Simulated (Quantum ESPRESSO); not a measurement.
# How AlN (P6_3mc) screens a charge (Quantum ESPRESSO)

Aim: the relaxed cell of AlN (P6_3mc) and its electronic and static dielectric tensors, which screen a charged defect from its periodic copies.

Method: Quantum ESPRESSO plane-wave DFT, PBEsol, GBRV 1.5 PBEsol potentials, in Quantum ESPRESSO 7.5.

## (1) The structure

Symmetry: P6_3mc, No. 186, hexagonal system. Conventional cell: a = 3.129 Å, b = 3.129 Å, c = 5.017 Å, α = 90.00°, β = 90.00°, γ = 120.00°. Nearest to Al lie 4 N at 1.90 to 1.91 Å. Nearest to N lie 4 Al at 1.90 to 1.91 Å. Farther neighbours and most contacts between anions are not listed.

## (2) Relaxing cell and atoms

Linear response needs a structure at rest, so cell and atoms are relaxed first, and a last SCF run takes the basis of the final cell.

Contents of pw.in:

```
&CONTROL
  calculation = 'vc-relax'
  prefix = 'pwscf'
  outdir = './tmp'
  pseudo_dir = './pseudo'
  tprnfor = .true.
  tstress = .true.
  disk_io = 'low'
  nstep = 70
  forc_conv_thr = 0.00019
  etot_conv_thr = 0.0001
/
&SYSTEM
  ibrav = 0
  A = 3.1285881
  nat = 4
  ntyp = 2
  ecutwfc = 40
  ecutrho = 324
  nbnd = 12
  occupations = 'fixed'
/
&ELECTRONS
  conv_thr = 4d-09
  electron_maxstep = 100
  mixing_beta = 0.5
/
&IONS
  ion_dynamics = 'bfgs'
/
&CELL
  press_conv_thr = 0.3
/
ATOMIC_SPECIES
Al    26.9815 al_pbesol_v1.uspp.F.UPF
N     14.0070 n_pbesol_v1.2.uspp.F.UPF
CELL_PARAMETERS alat
   1.0000000000    0.0000000000    0.0000000000
  -0.5000000160    0.8660254125    0.0000000000
   0.0000000000    0.0000000000    1.6035843772
ATOMIC_POSITIONS alat
Al     0.4999999997    0.2886751346    0.8006488330
Al    -0.0000000157    0.5773502779    1.6024410216
N      0.4999999997    0.2886751346    1.4122976076
N     -0.0000000157    0.5773502779    0.6105054190
K_POINTS automatic
10 10 5 0 0 0
```

Started as:

```console
$ OMP_NUM_THREADS=1 mpirun -n 4 pw.x -nk 4 -in pw.in > pw.out
```

The program printed:

```text
[shortened: banners, details of potentials and solvers, and blank lines are left out]
     Message from routine setup:
     using ibrav=0 with symmetry is DISCOURAGED, use correct ibrav instead
     K-points division:     npool     =       4
     G-vector sticks info
     bravais-lattice index     =            0
     lattice parameter (alat)  =       5.9122  a.u.
     unit-cell volume          =     286.9883 (a.u.)^3
     number of atoms/cell      =            4
     number of atomic types    =            2
     number of electrons       =        16.00
     number of Kohn-Sham states=           12
     kinetic-energy cutoff     =      40.0000  Ry
     charge density cutoff     =     324.0000  Ry
     scf convergence threshold =      4.0E-09
     mixing beta               =       0.5000
     number of iterations used =            8  plain     mixing
     energy convergence thresh.=      1.0E-04
     force convergence thresh. =      1.9E-04
     press convergence thresh. =      3.0E-01
     Exchange-correlation= SLA  PW   PSX  PSC
                           (   1   4  10   8   0   0   0)
     nstep                     =           70
     crystal axes: (cart. coord. in units of alat)
               a(1) = (   1.000000   0.000000   0.000000 )
               a(2) = (  -0.500000   0.866025   0.000000 )
               a(3) = (   0.000000   0.000000   1.603584 )
     PseudoPot. # 1 for Al read from file:
     al_pbesol_v1.uspp.F.UPF
     Pseudo is Ultrasoft + core correction, Zval =  3.0
[...]
PseudoPot. # 2 for N  read from file:
     n_pbesol_v1.2.uspp.F.UPF
     Pseudo is Ultrasoft + core correction, Zval =  5.0
     atomic species   valence    mass     pseudopotential
     Al                3.00    26.98150     Al( 1.00)
     N                 5.00    14.00700     N ( 1.00)
     12 Sym. Ops. (no inversion) found ( 6 have fractional translation)
     site n.     atom                  positions (alat units)
         1        Al     tau(   1) = (   0.5000000   0.2886751   0.8006488  )
         2        Al     tau(   2) = (  -0.0000000   0.5773503   1.6024410  )
[...]
number of k points=    42
                       cart. coord. in units 2pi/alat
        k(    1) = (   0.0000000   0.0000000   0.0000000), wk =   0.0040000
        k(    2) = (   0.0000000   0.0000000   0.1247206), wk =   0.0080000
[...]
Dense  grid:    28159 G-vectors     FFT dimensions: (  36,  36,  60)
     Smooth grid:     9825 G-vectors     FFT dimensions: (  24,  24,  40)
     starting charge      15.9953, renormalised to      16.0000
     Self-consistent Calculation
     iteration #  1     ecut=    40.00 Ry     beta= 0.50
     total energy              =     -53.60061162 Ry
     estimated scf accuracy    <       1.13613732 Ry
     iteration #  2     ecut=    40.00 Ry     beta= 0.50
[...]
total energy              =     -53.94244420 Ry
     estimated scf accuracy    <       0.00000004 Ry
     iteration # 10     ecut=    40.00 Ry     beta= 0.50
[...]
k = 0.0000 0.0000 0.0000 (  1225 PWs)   bands (ev):
    -8.2580  -6.1090   0.8185   5.9851   5.9851   6.6490   6.6490   6.8453
    10.8052  13.2267  17.1833  17.7086
          k = 0.0000 0.0000 0.1247 (  1207 PWs)   bands (ev):
    -8.1064  -6.4025   1.3489   6.0036   6.0453   6.0453   6.5825   6.5825
    11.4876  13.3158  16.9395  17.6763
     [... the bands of further k-points are left out ...]
     highest occupied, lowest unoccupied level (ev):     6.8453   10.8052
!    total energy              =     -53.94244420 Ry
     estimated scf accuracy    <          2.5E-09 Ry
[...]
convergence has been achieved in  10 iterations
     Forces acting on atoms (cartesian axes, Ry/au):
     atom    1 type  1   force =     0.00000000    0.00000000   -0.00007189
     atom    2 type  1   force =    -0.00000000   -0.00000000   -0.00007189
[...]
number of scf cycles    =   1
     number of bfgs steps    =   0
     enthalpy           new  =     -53.9424442015 Ry
     new trust radius        =       0.0165373968 bohr
[...]
new unit-cell volume =    282.87628 a.u.^3 (    41.91794 Ang^3 )
[...]
CELL_PARAMETERS (alat=  5.91217467)
   0.995241867  -0.000000000  -0.000000000
  -0.497620949   0.861904748  -0.000000000
[...]
ATOMIC_POSITIONS (alat)
Al               0.4976209330        0.2873015798        0.7967288003
Al              -0.0000000157        0.5746031684        1.5946074752
[...]
Self-consistent Calculation
[...]
k = 0.0000 0.0000 0.0000 (  1225 PWs)   bands (ev):
[...]
k = 0.0000 0.0000 0.1254 (  1207 PWs)   bands (ev):
[...]
[... the bands of further k-points are left out ...]
     highest occupied, lowest unoccupied level (ev):     6.9986   11.0794
!    total energy              =     -53.94283963 Ry
[...]
convergence has been achieved in   4 iterations
     Forces acting on atoms (cartesian axes, Ry/au):
[...]
Total force =     0.000623     Total SCF correction =     0.000000
          total   stress  (Ry/bohr**3)                   (kbar)     P=        0.05
[...]
number of scf cycles    =   3
     number of bfgs steps    =   2
     enthalpy           old  =     -53.9428384566 Ry
     enthalpy           new  =     -53.9428396340 Ry
     CASE: enthalpy          _new < enthalpy          _old
     new trust radius        =       0.0007727581 bohr
[...]
new unit-cell volume =    282.92255 a.u.^3 (    41.92480 Ang^3 )
[...]
CELL_PARAMETERS (alat=  5.91217467)
[...]
ATOMIC_POSITIONS (alat)
[...]
Self-consistent Calculation
[...]
k = 0.0000 0.0000 0.0000 (  1225 PWs)   bands (ev):
[...]
k =-0.0000-0.0000 0.1254 (  1207 PWs)   bands (ev):
[...]
[... the bands of further k-points are left out ...]
     highest occupied, lowest unoccupied level (ev):     7.0052   11.0804
!    total energy              =     -53.94284095 Ry
[...]
convergence has been achieved in   4 iterations
     Forces acting on atoms (cartesian axes, Ry/au):
[...]
Total force =     0.000068     Total SCF correction =     0.000006
          total   stress  (Ry/bohr**3)                   (kbar)     P=       -0.05
[...]
bfgs converged in   5 scf cycles and   4 bfgs steps
[...]
End of BFGS Geometry Optimization
     Final enthalpy           =     -53.9428409457 Ry
[...]
new unit-cell volume =    282.90881 a.u.^3 (    41.92276 Ang^3 )
[...]
CELL_PARAMETERS (alat=  5.91217467)
[...]
ATOMIC_POSITIONS (alat)
[...]
Self-consistent Calculation
[...]
c_bands:  1 eigenvalues not converged
[...]
End of self-consistent calculation
          k = 0.0000 0.0000 0.0000 (  1213 PWs)   bands (ev):
    -8.1960  -5.9965   0.9077   6.1215   6.1215   6.7930   6.7930   7.0051
    11.0804  13.4878  17.4573  17.9484
          k =-0.0000-0.0000 0.1254 (  1189 PWs)   bands (ev):
    -8.0415  -6.2988   1.4492   6.1628   6.1825   6.1825   6.7257   6.7257
    11.7579  13.5793  17.2106  17.9137
     [... the bands of further k-points are left out ...]
     highest occupied, lowest unoccupied level (ev):     7.0051   11.0804
!    total energy              =     -53.94282881 Ry
[...]
The total energy is the sum of the following terms:
     one-electron contribution =      -2.18982024 Ry
     hartree contribution      =      11.26944308 Ry
     xc contribution           =     -19.57685241 Ry
     ewald contribution        =     -43.44559924 Ry
     convergence has been achieved in  12 iterations
     Forces acting on atoms (cartesian axes, Ry/au):
     atom    1 type  1   force =    -0.00000000   -0.00000000   -0.00003370
     atom    2 type  1   force =     0.00000000    0.00000000   -0.00003370
[...]
Total force =     0.000067     Total SCF correction =     0.000000
          total   stress  (Ry/bohr**3)                   (kbar)     P=       -0.20
  -0.00000167  -0.00000000  -0.00000000           -0.25       -0.00       -0.00
  -0.00000000  -0.00000167  -0.00000000           -0.00       -0.25       -0.00
[...]
JOB DONE.
```

Elapsed: 16 s, on 4 MPI ranks of Arm Neoverse V1, shared host; peak memory 0.26 GiB; 62 s of CPU time.

The volume goes from 42.53 to 41.92 Å³, a change of -1.4 %.

## (3) Response to a field and to displacements

After an SCF run on the relaxed cell, ph.x solves the response to a uniform field (electronic tensor, Born charges) and to each displacement at the zone centre; dynmat.x imposes the sum rule and adds the polar modes' share, which gives the static tensor.

Contents of pw.in:

```
&CONTROL
  calculation = 'scf'
  prefix = 'pwscf'
  outdir = './tmp'
  pseudo_dir = './pseudo'
  tprnfor = .true.
  disk_io = 'low'
/
&SYSTEM
  ibrav = 0
  A = 3.114989
  nat = 4
  ntyp = 2
  ecutwfc = 40
  ecutrho = 324
  nbnd = 12
  occupations = 'fixed'
/
&ELECTRONS
  conv_thr = 4d-09
  electron_maxstep = 100
  mixing_beta = 0.5
/
ATOMIC_SPECIES
Al    26.9815 al_pbesol_v1.uspp.F.UPF
N     14.0070 n_pbesol_v1.2.uspp.F.UPF
CELL_PARAMETERS alat
   0.9999999990   -0.0000000001    0.0000000000
  -0.5000000156    0.8660254117    0.0000000000
   0.0000000000    0.0000000000    1.6015838844
ATOMIC_POSITIONS alat
Al     0.4999999992    0.2886751343    0.7993849953
Al    -0.0000000157    0.5773502774    1.6001769375
N      0.4999999992    0.2886751343    1.4108007652
N     -0.0000000157    0.5773502774    0.6100088230
K_POINTS automatic
8 8 6 0 0 0
```

Contents of ph.in:

```
dielectric tensors
&INPUTPH
  prefix = 'pwscf'
  outdir = './tmp'
  tr2_ph = 1d-15
  epsil = .true.
  trans = .true.
  fildyn = 'dyn'
  alpha_mix(1) = 0.5
/
0.0 0.0 0.0
```

Contents of dynmat.in:

```
&INPUT
  fildyn = 'dyn'
  asr = 'crystal'
  lperm = .true.
/
```

Started as:

```console
$ OMP_NUM_THREADS=1 mpirun -n 4 pw.x -nk 4 -in pw.in > pw.out
$ OMP_NUM_THREADS=1 mpirun -n 4 ph.x -nk 4 -in ph.in > ph.out
$ OMP_NUM_THREADS=1 dynmat.x -in dynmat.in > dynmat.out
```

The program printed:

```text
[shortened: banners, details of potentials and solvers, and blank lines are left out]
[banner, memory and clock lines left out]
     ./tmp/pwscf.save/
     IMPORTANT: XC functional enforced from input :
     Exchange-correlation= PBESOL
                           (   1   4  10   8   0   0   0)
     Any further DFT definition will be discarded
     Please, verify this is what you really want
     G-vector sticks info
     Number and degeneracy of irreps per q-point
       N         xq(1)         xq(2)         xq(3)   N irreps
       1   0.000000000   0.000000000   0.000000000       8
        1   1   1   1   2   2   2   2
     Calculation of q =    0.0000000   0.0000000   0.0000000
     dielectric tensors
     bravais-lattice index     =            0
     lattice parameter (alat)  =       5.8865  a.u.
     unit-cell volume          =     282.9088 (a.u.)^3
     number of atoms/cell      =            4
     number of atomic types    =            2
     kinetic-energy cut-off    =      40.0000  Ry
     charge density cut-off    =     324.0000  Ry
     convergence threshold     =      1.0E-15
     beta                      =       0.5000
     number of iterations used =            4
     Exchange-correlation= PBESOL
                           (   1   4  10   8   0   0   0)
     crystal axes: (cart. coord. in units of alat)
               a(1) = (  1.0000 -0.0000  0.0000 )
               a(2) = ( -0.5000  0.8660  0.0000 )
               a(3) = (  0.0000  0.0000  1.6016 )
     Atoms inside the unit cell:
     site n.  atom      mass           positions (alat units)
        1  Al     26.9815   tau(    1) = (    0.50000    0.28868    0.79938  )
        2  Al     26.9815   tau(    2) = (   -0.00000    0.57735    1.60018  )
        3  N      14.0070   tau(    3) = (    0.50000    0.28868    1.41080  )
        4  N      14.0070   tau(    4) = (   -0.00000    0.57735    0.61001  )
     Computing dynamical matrix for
                    q = (   0.0000000   0.0000000   0.0000000 )
     13 Sym.Ops. (with q -> -q+G )
     G cutoff =  284.3780  (  27799 G-vectors)     FFT grid: ( 36, 36, 60)
     G cutoff =  140.4336  (   9655 G-vectors)  smooth grid: ( 24, 24, 40)
     number of k points=    40
                       cart. coord. in units 2pi/alat
        k(    1) = (   0.0000000   0.0000000   0.0000000), wk =   0.0052083
[... left out ...]
     PseudoPot. # 1 for Al read from file:
     al_pbesol_v1.uspp.F.UPF
     Pseudo is Ultrasoft + core correction, Zval =  3.0
[...]
PseudoPot. # 2 for N  read from file:
     n_pbesol_v1.2.uspp.F.UPF
     Pseudo is Ultrasoft + core correction, Zval =  5.0
     Mode symmetry, C_6v (6mm)  point group:
     Electric field:
     Dielectric constant
     Born effective charges as d Force / d E
     Atomic displacements:
     There are    8 irreducible representations
     Representation     1      1 modes -  To be done
     Representation     2      1 modes -  To be done
     Representation     3      1 modes -  To be done
     Representation     4      1 modes -  To be done
     Representation     5      2 modes -  To be done
     Representation     6      2 modes -  To be done
[... left out ...]
      Ex  (        2.52732       -0.00000        0.00000 )
      Ey  (       -0.00000        2.52732        0.00000 )
      Ez  (       -0.00000        0.00000        2.68883 )
           atom    2  Al    Mean Z*:        2.58116
      Ex  (        2.52732       -0.00000        0.00000 )
      Ey  (       -0.00000        2.52732        0.00000 )
      Ez  (       -0.00000       -0.00000        2.68883 )
           atom    3  N     Mean Z*:       -2.57939
      Ex  (       -2.52618       -0.00000        0.00000 )
      Ey  (       -0.00000       -2.52618        0.00000 )
      Ez  (       -0.00000       -0.00000       -2.68580 )
           atom    4  N     Mean Z*:       -2.57939
      Ex  (       -2.52618       -0.00000       -0.00000 )
      Ey  (       -0.00000       -2.52618       -0.00000 )
      Ez  (        0.00000        0.00000       -2.68580 )
          Effective charges Sum: Mean:        0.00353
              0.00227       -0.00000       -0.00000
[... left out ...]
          Effective charges (d Force / dE) in cartesian axis with asr applied:
           atom    1  Al    Mean Z*:        2.58027
      E*x (        2.52675        0.00000        0.00000 )
      E*y (        0.00000        2.52675        0.00000 )
      E*z (        0.00000        0.00000        2.68732 )
           atom    2  Al    Mean Z*:        2.58027
      E*x (        2.52675        0.00000        0.00000 )
      E*y (        0.00000        2.52675        0.00000 )
      E*z (        0.00000       -0.00000        2.68732 )
           atom    3  N     Mean Z*:       -2.58027
      E*x (       -2.52675       -0.00000        0.00000 )
      E*y (       -0.00000       -2.52675        0.00000 )
      E*z (       -0.00000       -0.00000       -2.68732 )
           atom    4  N     Mean Z*:       -2.58027
      E*x (       -2.52675       -0.00000       -0.00000 )
      E*y (       -0.00000       -2.52675       -0.00000 )
      E*z (        0.00000        0.00000       -2.68732 )
     Representation #   1 mode #   1
     Self-consistent Calculation
[... left out ...]
     Self-consistent Calculation
[... left out ...]
     Self-consistent Calculation
[... left out ...]
          Dielectric constant in cartesian axis
          (       4.512086623       0.000000066       0.000000000 )
          (       0.000000066       4.512086552       0.000000000 )
          (      -0.000000000       0.000000000       4.732727786 )
[... left out ...]
     freq (    1) =      -0.227707 [THz] =      -7.595483 [cm-1]
     freq (    2) =      -0.227707 [THz] =      -7.595482 [cm-1]
     freq (    3) =       0.115292 [THz] =       3.845732 [cm-1]
     freq (    4) =       7.029473 [THz] =     234.477965 [cm-1]
     freq (    5) =       7.029473 [THz] =     234.477970 [cm-1]
     freq (    6) =      16.286427 [THz] =     543.256714 [cm-1]
     freq (    7) =      18.258814 [THz] =     609.048469 [cm-1]
     freq (    8) =      19.593340 [THz] =     653.563467 [cm-1]
     freq (    9) =      19.593340 [THz] =     653.563481 [cm-1]
     freq (   10) =      19.931614 [THz] =     664.847094 [cm-1]
     freq (   11) =      19.931615 [THz] =     664.847108 [cm-1]
     freq (   12) =      21.420736 [THz] =     714.518853 [cm-1]
[... left out ...]
     freq (   1-   2) =         -7.6  [cm-1]   --> E_1             I+R
     freq (   3-   3) =          3.8  [cm-1]   --> A_1             I+R
     freq (   4-   5) =        234.5  [cm-1]   --> E_2             R
     freq (   6-   6) =        543.3  [cm-1]   --> B_1
     freq (   7-   7) =        609.0  [cm-1]   --> A_1             I+R
     freq (   8-   9) =        653.6  [cm-1]   --> E_2             R
     freq (  10-  11) =        664.8  [cm-1]   --> E_1             I+R
     freq (  12-  12) =        714.5  [cm-1]   --> B_1
```

It took 74 s on 4 MPI ranks; peak memory 0.34 GiB.

dynmat.x ends with

```
# mode   [cm-1]    [THz]      IR
    1     -0.00   -0.0000    0.0000
    2     -0.00   -0.0000    0.0000
    3      0.00    0.0000    0.0000
    4    234.48    7.0295    0.0000
    5    234.48    7.0295    0.0000
    6    543.26   16.2864    0.0000
    7    609.08   18.2598   36.1399
    8    653.56   19.5933    0.0000
    9    653.56   19.5933    0.0000
   10    664.88   19.9327   31.9502
   11    664.88   19.9327   31.9502
   12    714.52   21.4207    0.0000

Electronic dielectric permittivity tensor (relative, adimensional)
         4.512087    0.000000   -0.000000
         0.000000    4.512087    0.000000
         0.000000    0.000000    4.732728

 ... with zone-center polar mode contributions
         8.189040    0.000000    0.000000
         0.000000    8.189040    0.000000
         0.000000    0.000000    9.688846
```

Electronic dielectric tensor:

```
4.51 0.00 0.00
0.00 4.51 0.00
0.00 0.00 4.73
```

Static dielectric tensor:

```
8.19 0.00 0.00
0.00 8.19 0.00
0.00 0.00 9.69
```

Optical modes at the zone centre without the long-range field (cm⁻¹): 234, 234, 543, 609, 654, 654, 665, 665, 715.

## (4) Summary of results

* electronic dielectric constant, mean: 4.59
* static dielectric constant, mean: 8.69
* lowest optical mode: 234 cm⁻¹
* highest optical mode without the long-range field: 715 cm⁻¹

**Reading.** The electrons alone screen by 4.59 on average and the ions raise this to 8.69, so the ions give 47 % of the static constant. The static tensor is anisotropic, from 8.19 to 9.69. All optical modes are real, so the cell is stable against zone-centre distortions; other wavevectors weren't tested. A semilocal functional tends to give too large an electronic constant, the mesh wasn't converged for it, and all is harmonic and at 0 K.

[Logs are printed without paths, hosts, clocks, repeated set-up lines and the standing remarks that a program may print on its own settings, such as how far it seeks lower states.]

[Hosts, paths, dates, database ids (printed as entryN), source tags and the programs' standing remarks are cut or masked in the printed files.]
